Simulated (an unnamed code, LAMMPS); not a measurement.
## How settings change the result for liquid propylene carbonate at 340 K (221 atoms)

One fixed geometry of liquid propylene carbonate at 340 K (221 atoms) is solved on a ladder of settings. A setting counts as converged where the r.m.s. difference of forces stays under 1 % of the r.m.s. force.

Method: Kohn-Sham DFT, PBE+D4, PAW (set soft_2), plane waves, in the unnamed code.

## Step 1: Starting point

The cell holds 221 atoms: 68 C, 51 O and 102 H. Its edges and angles: a = 13.392 Å, b = 13.392 Å, c = 13.392 Å, α = 90.0°, β = 90.0°, γ = 90.0°. 17 propylene carbonate placed at random, at 1.2 g/cm³; overlaps pushed apart, then 10 ps at 490 K with MMFF94 bonds, angles, torsions, charges and radii (Halgren, J. Comput. Chem. 17, 490 (1996)) in harmonic and 12-6 forms. Snapshot after 20 ps at 340 K and fixed volume.

What the set-up can't give: The network of contacts between molecules at the start is that of the classical potential that made the cell, and needn't be the one that DFT or experiment would give. The density was typed from a rule of thumb and may lie off the real one at this temperature. The Brillouin zone is sampled at Γ only, in a cell whose shortest periodic width is 13 Å.

## Step 2: How the cell was made

A classical potential makes the cell.

This step: classical MD, MMFF94 bonds, angles, torsions, charges and radii (Halgren, J. Comput. Chem. 17, 490 (1996)) in harmonic and 12-6 forms (LAMMPS 22 Jul 2025 - Update 4).

Input file in.lmp:

```
# liquid propylene carbonate
units real
atom_style full
boundary p p p
bond_style harmonic
angle_style harmonic
dihedral_style opls
improper_style harmonic
special_bonds lj 0 0 0.5 coul 0 0 0.75
read_data data.lmp
neigh_modify delay 0 every 1 check yes one 4000
comm_modify cutoff 12.0
timestep 0.5
thermo_style custom step time temp pe press density
thermo_modify norm yes
# push overlapping molecules apart
pair_style soft 2.6
pair_coeff * * 0.0
variable a equal ramp(1,60)
fix ad all adapt 1 pair soft a * * v_a
velocity all create 490 513609 mom yes dist gaussian
fix lim all nve/limit 0.03
fix lan all langevin 490 490 50 513610 zero yes
thermo 1000
run 3000 post no
unfix ad
pair_style lj/cut/coul/long 9.0
pair_modify mix arithmetic tail yes
pair_coeff 1 1 0.0678 3.3680   # C
pair_coeff 2 2 0.0763 3.0430   # O
pair_coeff 3 3 0.0678 3.4070   # C
pair_coeff 4 4 0.0763 2.9870   # O
pair_coeff 5 5 0.0216 2.5400   # H
kspace_style pppm 1.0e-4
# [... 17 lines left out ...]
compute msd all msd com yes
thermo 5000
fix md all nvt temp 340 340 100
run 20000 post no
print "== T340: mean square displacement over the hold $(c_msd[4]:%.2f) A^2"
unfix md
uncompute msd
write_dump all custom T340.dump id type xs ys zs modify sort id
```

Command:

```console
> lmp -in in.lmp -log none -nocite
```

Numbers of over 12 decimals in the logs are rounded to 6 here.

Log:

```text
LAMMPS (22 Jul 2025 - Update 4)
Reading data file ...
  orthogonal box = (0 0 0) to (13.39158 13.39158 13.39158)
  221 atoms
  orthogonal box = (0 0 0) to (13.39158 13.39158 13.39158)
  221 bonds
  391 angles
  476 dihedrals
  17 impropers
   Step          Time           Temp          PotEng         Press         Density
         0   0              490            0.69346903     4278.9902      1.2000006
      1000   500            492.41014      1.8939082      17480.778      1.2000006
      2000   1000           478.03201      1.7914209      22501.874      1.2000006
      3000   1500           434.72953      1.8327637      14451.097      1.2000006
[... 29 lines left out ...]
   Step          Time           Temp          PotEng         Press         Density
[... 4 lines left out ...]
   Step          Time           Temp          PotEng         Press         Density
[... 2 lines left out ...]
     25000   24000          354.39738     -1.3751502      1226.4809      1.2000006
     30000   29000          329.86176     -1.4422277      2675.7241      1.2000006
     35000   34000          343.97636     -1.356036       942.08732      1.2000006
     37000   36000          338.24941     -1.3365443      9895.5586      1.2000006
== T340: mean square displacement over the hold 7.56 A^2
```

The input also reads data.lmp (atoms, bonds and types; not printed here).

## Step 3: Plane-wave single point

The first run fixes the reference, at a cutoff of 420 eV.

Input file input.yaml:

```yaml
crystal:
  lattice:
    - [13.39158, 0.0, 0.0]
    - [0.0, 13.39158, 0.0]
    - [0.0, 0.0, 13.39158]
  atoms:
    - { symbol: C, position: [0.54905, 0.93552, 0.33077] }
    - { symbol: C, position: [0.51981, 0.88154, 0.42371] }
    - { symbol: C, position: [0.46984, 0.78677, 0.40629] }
    - { symbol: O, position: [0.48906, 0.73359, 0.49584] }
    - { symbol: C, position: [0.57534, 0.77238, 0.53203] }
    - { symbol: O, position: [0.62356, 0.74005, 0.60128] }
    - { symbol: O, position: [0.60009, 0.86232, 0.49002] }
    - { symbol: H, position: [0.58354, 0.00692, 0.3489] }
    - { symbol: H, position: [0.60192, 0.8885, 0.29552] }
    - { symbol: H, position: [0.49478, 0.95273, 0.27463] }
    - { symbol: H, position: [0.46649, 0.92807, 0.4609] }
    - { symbol: H, position: [0.51406, 0.74252, 0.34841] }
    - { symbol: H, position: [0.38973, 0.79129, 0.3857] }
    - { symbol: C, position: [0.80723, 0.77351, 0.13929] }
    - { symbol: C, position: [0.91793, 0.80809, 0.14081] }
    - { symbol: C, position: [0.97554, 0.8027, 0.04429] }
    - { symbol: O, position: [0.95998, 0.90013, 0.00469] }
    - { symbol: C, position: [0.91984, 0.96108, 0.07586] }
    - { symbol: O, position: [0.8933, 0.0464, 0.05573] }
    - { symbol: O, position: [0.91755, 0.91098, 0.16365] }
    - { symbol: H, position: [0.75793, 0.80893, 0.08213] }
    - { symbol: H, position: [0.80404, 0.69581, 0.12931] }
    - { symbol: H, position: [0.78144, 0.78495, 0.21537] }
    - { symbol: H, position: [0.9633, 0.7727, 0.19915] }
    - { symbol: H, position: [0.95316, 0.74238, 0.99042] }
    - { symbol: H, position: [0.04803, 0.80014, 0.05777] }
    - { symbol: C, position: [0.16372, 0.14214, 0.09814] }
    - { symbol: C, position: [0.26267, 0.12291, 0.04418] }
    - { symbol: C, position: [0.33483, 0.07361, 0.11454] }
    - { symbol: O, position: [0.29793, 0.97464, 0.11266] }
    - { symbol: C, position: [0.24986, 0.96042, 0.02723] }
    - { symbol: O, position: [0.22442, 0.87988, 0.99455] }
    [... 183 atom lines left out ...]
    - { symbol: H, position: [0.27333, 0.52159, 0.52626] }
    - { symbol: H, position: [0.3495, 0.54834, 0.41828] }
    - { symbol: H, position: [0.27905, 0.64311, 0.47795] }
    - { symbol: H, position: [0.12248, 0.54391, 0.42503] }
    - { symbol: H, position: [0.23352, 0.63313, 0.27734] }
    - { symbol: H, position: [0.12286, 0.56218, 0.25888] }
kpoints:
  mp_grid: { grid: [1, 1, 1] }
hamiltonian:
  xc: pbe
  dispersion: d4
scf:
  occupations: { method: fixed }
output:
  forces: true
  stress: true
  populations: true
  dos:
    method: { smearing: { sigma: 0.1 } }
    de: 0.1
    projected: { site_lists: { C: [C], H: [H], O: [O] } }
  eigenvalues: true
  write_density: true
  write_potential: true
  volumetric_format: npy
  elf: true
```

Command:

```console
> dft run input.yaml --threads 8 --pin off --max-ram 15872MiB --backend cpu --events-out ev --progress --plain --runs-dir out
```

Log:

```text
Engine: dft, x86_64-unknown-linux-gnu
Pseudopotentials: kind: paw
Pseudopotential: C, paw, valence charge 4, recommended cutoff 420 eV (normal), C.paw
Pseudopotential: O, paw, valence charge 6, recommended cutoff 420 eV (normal), O.paw
Pseudopotential: H, paw, valence charge 1, recommended cutoff 420 eV (normal), H.paw
[... 5 lines on functional and potentials left out ...]
Crystal: 221 atoms, lattice volume = 2401.571 Å³
Basis set: ecut = 420 eV, 46897 PW (Γ), exchange–correlation on 180×180×180 points (8 copies of the dense FFT grid, shifted against one another)
Bands: 561, of which v1, the nominal top of the filled ones, is band 340 counted from 1 (339 counted from 0)
Symmetry: 1 space group operations
Space group: P1 (ITA 1), of the structure as read, at distance tolerance 1.3e-4 Å
k-points: 1
[... 7 lines on functional and potentials left out ...]
Initial density: superposition of atomic densities (neutral atoms: chi_scale 0, normalization atom), corrected by the library's trained network
Initial wavefunctions: pseudopotential atomic-orbital guess
Functional: x = pbe(κ = 0.804, μ = 0.219515), c = pbe(β = 0.066725)
SCF iter   1: F=—  HF=-47608.105677 eV  |F-HF|=—  |Δ(HF+E_count)|=         —  Δρ=5.84e-3  dr2=1.00e0  ethr=1.77e-3  ⟨swp⟩=5.0  Hψ=1939  notcnv=0  defer=219
preconditioner: auto → Resta (q_TF=auto, 2.211 Å⁻¹)  ε∞=2.4  [insulator: Δε(μ)=5.075 eV  Ē_g=16.936 eV  n_scr=460 (ndim 8)  ℏωp=19.7 eV  f_vac=0.276  ε∞_Penn≈2.4]
SCF iter   2: F=—  HF=-47607.910407 eV  |F-HF|=—  |Δ(HF+E_count)|=   1.95e-1  Δρ=3.22e-3  dr2=2.23e-1  ethr=1.47e-4  ⟨swp⟩=2.0  Hψ=806  notcnv=0  defer=219
SCF iter   3: F=—  HF=-47607.887992 eV  |F-HF|=—  |Δ(HF+E_count)|=   2.24e-2  Δρ=1.59e-3  dr2=7.79e-2  ethr=3.28e-5  ⟨swp⟩=3.0  Hψ=653  notcnv=0  defer=219
SCF iter   4: F=—  HF=-47607.875782 eV  |F-HF|=—  |Δ(HF+E_count)|=   1.22e-2  Δρ=5.10e-4  dr2=8.44e-3  ethr=1.15e-5  ⟨swp⟩=3.0  Hψ=653  notcnv=0  defer=219
SCF iter   5: F=—  HF=-47607.874387 eV  |F-HF|=—  |Δ(HF+E_count)|=   1.39e-3  Δρ=2.50e-4  dr2=1.64e-3  ethr=1.24e-6  ⟨swp⟩=2.0  Hψ=962  notcnv=0  defer=219
SCF iter   6: F=—  HF=-47607.874144 eV  |F-HF|=—  |Δ(HF+E_count)|=   2.44e-4  Δρ=1.31e-4  dr2=3.69e-4  ethr=2.41e-7  ⟨swp⟩=2.0  Hψ=689  notcnv=0  defer=219
SCF iter   7: F=—  HF=-47607.874093 eV  |F-HF|=—  |Δ(HF+E_count)|=   5.05e-5  Δρ=3.75e-5  dr2=2.79e-5  ethr=5.42e-8  ⟨swp⟩=2.0  Hψ=684  notcnv=0  defer=217
SCF iter   8: F=—  HF=-47607.874445 eV  |F-HF|=—  |Δ(HF+E_count)|=   3.51e-4  Δρ=2.07e-5  dr2=8.83e-6  ethr=4.10e-9  ⟨swp⟩=2.0  Hψ=888  notcnv=0  defer=213
SCF iter   9: F=—  HF=-47607.874444 eV  |F-HF|=—  |Δ(HF+E_count)|=   1.11e-6  Δρ=5.62e-6  dr2=6.76e-7  ethr=1.30e-9  ⟨swp⟩=2.0  Hψ=689  notcnv=0  defer=213
SCF iter  10: F=—  HF=-47607.874444 eV  |F-HF|=—  |Δ(HF+E_count)|=   1.52e-7  Δρ=2.56e-6  dr2=1.39e-7  ethr=9.93e-11  ⟨swp⟩=2.0  Hψ=669  notcnv=0  defer=213
SCF iter  11: F=-47607.874444 eV  HF=-47607.874444 eV  |F-HF|=9.70e-9  |Δ(HF+E_count)|=   1.11e-8  Δρ=1.13e-6  dr2=2.81e-8  ethr=1.47e-11  ⟨swp⟩=20.0  Hψ=5225  notcnv=0
SCF 1 converged in 11 iterations: F = -47607.874444 eV  dr2 = 2.81e-8
  greatest PAW one-centre occupation: 0.879 electrons in one spin orbital (limit 2), on the O atom at site 83 (counted from 0), in its partial waves of l = 0
WARN: The input density's exchange-correlation potential varies sharply where the density is thin. Do not read a vacuum level from v_tot or v_xc, or from such a field of the output density. On a cell that repeats whose density bears no net charge and no dipole along the vacuum's axis use v_es (v_loc + v_h of the components); [...]
SCF converged after 11 iterations
Free energy (F): -47607.874444 eV
Harris-Foulkes:  -47607.874444 eV  (|F-HF|=9.70e-9)
Internal energy: -47607.874444 eV  (E = F + TS)
E sigma→0 (E₀):  -47607.874444 eV
Fermi energy:    -1.009686 eV
--- Per-component energies (eV) ---
  E_band       = -5855.314063
  E_kinetic    = 16615.425916
  E_local      = -59414.245049  (includes V_loc(G=0)·N_el)
  E_nonlocal   = 4486.020748
  E_hartree    = 22417.409795
  E_xc         = -7929.500619
  E_vxc        = -10003.075893  (∫ρ·V_xc dr)
  E_paw        = -14889.272953  (= ΣΔE_a)
  E_vpaw       = -2374.249227  (= ΣTr[D̂ρ^β])
  E_aug_tail   = -0.015912  (compensation charges beyond the density's cutoff)
  E_ewald      = -8882.751890
  E_disp       = -10.944481  (pairwise vdW)
  E_smearing   = -0.000000  (= −TS)
  E_closure    = -0.000000  (closes the sum)
  Σ components = -47607.874444   (vs F -47607.874444, Δ=0.00e0)
--- Forces (eV/Å), atoms counted from 1 ---
  atom   1  C      1.11036087     0.36753931     0.59615681
  atom   2  C     -1.63057465     2.71750074    -1.01552959
  atom   3  C      0.66183817    -2.21944824    -2.19868741
  atom   4  O      0.37483226    -0.48639521     0.99304019
  atom   5  C      0.53895344     0.42341190     1.76452976
  atom   6  O     -0.21502581    -0.55541623    -0.28437429
  atom   7  O     -0.19925809    -1.20440461    -0.43401769
  atom   8  H      0.27162080     0.09885118     0.14747438
  atom   9  H      1.19689504    -0.50756108    -0.98841822
  atom  10  H     -1.12716383    -0.22390436    -0.16354547
  atom  11  H     -0.32601709     0.69240900     0.91478312
  atom  12  H     -0.93379999     0.49889861     0.15208698
  atom  13  H      0.49025372    -0.07109885     0.40938215
  atom  14  C      1.00425873     1.09465619     0.19787817
[...]
atom 220  H      0.27677180     0.55181048    -0.06171275
  atom 221  H      0.00745325     0.41191231     0.00238627
  max |Σ_I F_I| component: 1.30e-4 eV/Å
--- Stress (GPa, compression-positive) ---
        4.292550       0.468718       1.684250
        0.468717       3.162670      -0.630484
        1.684250      -0.630483       3.183267
  P = ⅓ Tr σ = 3.5462 GPa (35.462 kbar)
--- Band table (eV) ---
  k-point 0: bands = ["-24.6729", "-24.5677", "-24.3293", "-24.2966", [... 545 levels ...], "11.2605", "11.3017", "11.3388", "11.3476", "11.3847", "11.3936", "11.4224", "11.4388", "11.4971", "11.5132", "11.5336", "11.5665"]
--- Löwdin populations: 221 sites ---
  site symbol       q [e]
     0      C      4.4802
     1      C      3.9037
     2      C      4.0513
[...]
220      H      0.8001
  spilling = 0.013222 (of n_electrons = 680.000000)
```

Elapsed: 27 s, on 8 threads of Intel Xeon Platinum 8488C (Sapphire Rapids), shared host; peak memory 3.6 GiB.

The program notes that the exchange-correlation potential is rough where the density is thin.

Numbers from this run:

```yaml
free_energy: -47607.8744 eV
free_energy_per_atom: -215.4202 eV/atom
scf_cycles: 11
pressure: 3.546 GPa
r_m_s_force_component: 1.099 eV/Å
longest_force: 5.258 eV/Å
fermi_energy: -1.01 eV
spacing_of_highest_filled_and_lowest_empty_level: 4.71 eV
spilling_of_the_projection: 0.01322
```

The r.m.s. force component of 1.1 eV/Å and the pressure of 3.5 GPa set the scale for the differences below.

## Step 4: Accuracy high

The program's preset is set to high. The cutoff stays at 420 eV, so this doesn't test the plane-wave basis.

input.yaml: that of step 3 with these lines changed.

```diff
@@ -17,3 +17,3 @@
   stress: true
-  populations: true
+  populations: intrinsic
   dos:
@@ -23,5 +23,2 @@
   eigenvalues: true
-  write_density: true
-  write_potential: true
-  volumetric_format: npy
-  elf: true
+accuracy: high
```

Log:

```text
[...]
Crystal: 221 atoms, lattice volume = 2401.571 Å³
Basis set: ecut = 420 eV, 46897 PW (Γ), exchange–correlation on 216×216×216 points (8 copies of the dense FFT grid, shifted against one another)
Bands: 561, of which v1, the nominal top of the filled ones, is band 340 counted from 1 (339 counted from 0)
Symmetry: 1 space group operations
[...]
k-points: 1
[...]
SCF iter   1: F=—  HF=-47608.105582 eV  |F-HF|=—  |Δ(HF+E_count)|=         —  Δρ=5.84e-3  dr2=1.00e0  ethr=1.77e-3  ⟨swp⟩=5.0  Hψ=1939  notcnv=0  defer=219
[...]
SCF iter  12: F=—  HF=-47607.874444 eV  |F-HF|=—  |Δ(HF+E_count)|=   1.67e-9  Δρ=3.49e-7  dr2=2.89e-9  ethr=4.25e-12  ⟨swp⟩=2.0  Hψ=677  notcnv=0
SCF iter  13: F=-47607.874444 eV  HF=-47607.874444 eV  |F-HF|=2.62e-10  |Δ(HF+E_count)|=  1.46e-10  Δρ=1.71e-7  dr2=6.49e-10  ethr=1.00e-12  ⟨swp⟩=4.0  Hψ=1491  notcnv=0
SCF 1 converged in 13 iterations: F = -47607.874444 eV  dr2 = 6.49e-10
[...]
SCF converged after 13 iterations
Free energy (F): -47607.874444 eV
[...]
Internal energy: -47607.874444 eV  (E = F + TS)
E sigma→0 (E₀):  -47607.874444 eV
Fermi energy:    -1.009696 eV
[...]
Σ components = -47607.874444   (vs F -47607.874444, Δ=0.00e0)
--- Forces (eV/Å), atoms counted from 1 ---
  atom   1  C      1.11036086     0.36754413     0.59614937
  atom   2  C     -1.63057758     2.71750360    -1.01552452
  atom   3  C      0.66183114    -2.21945225    -2.19868343
  atom   4  O      0.37484722    -0.48637410     0.99302893
[...]
atom 221  H      0.00745864     0.41191491     0.00238888
  max |Σ_I F_I| component: 1.18e-5 eV/Å
--- Stress (GPa, compression-positive) ---
        4.292547       0.468715       1.684244
        0.468714       3.162669      -0.630479
        1.684244      -0.630478       3.183263
  P = ⅓ Tr σ = 3.5462 GPa (35.462 kbar)
--- Band table (eV) ---
[...]
--- intrinsic populations: 221 sites ---
  site symbol       q [e]
     0      C      4.5521
     1      C      3.9616
     2      C      4.1190
[...]
220      H      0.8161
  spilling = -0.000000 (of n_electrons = 680.000000)
```

Wall time 26 s (8 threads); peak memory 3.9 GiB; 3.1 min of CPU time.

Forces differ from the reference by 0.008 meV/Å r.m.s., 7.0e-4 % of their size, well within a tolerance of 1 %.

(Part 1 of 4 ends here.)

[Logs are printed without paths, hosts, clocks, repeated set-up lines and the standing remarks that a program may print on its own settings, such as how far it seeks lower states.]

[Hosts, paths, dates, database ids (printed as entryN), source tags and the programs' standing remarks are cut or masked in the printed files.]

[The MMFF94 radii named for the starting cell were scaled by 0.96; in molecules described by MMFF94, hydrogen bound to N, O or S took a small fixed 12-6 site in their place.]
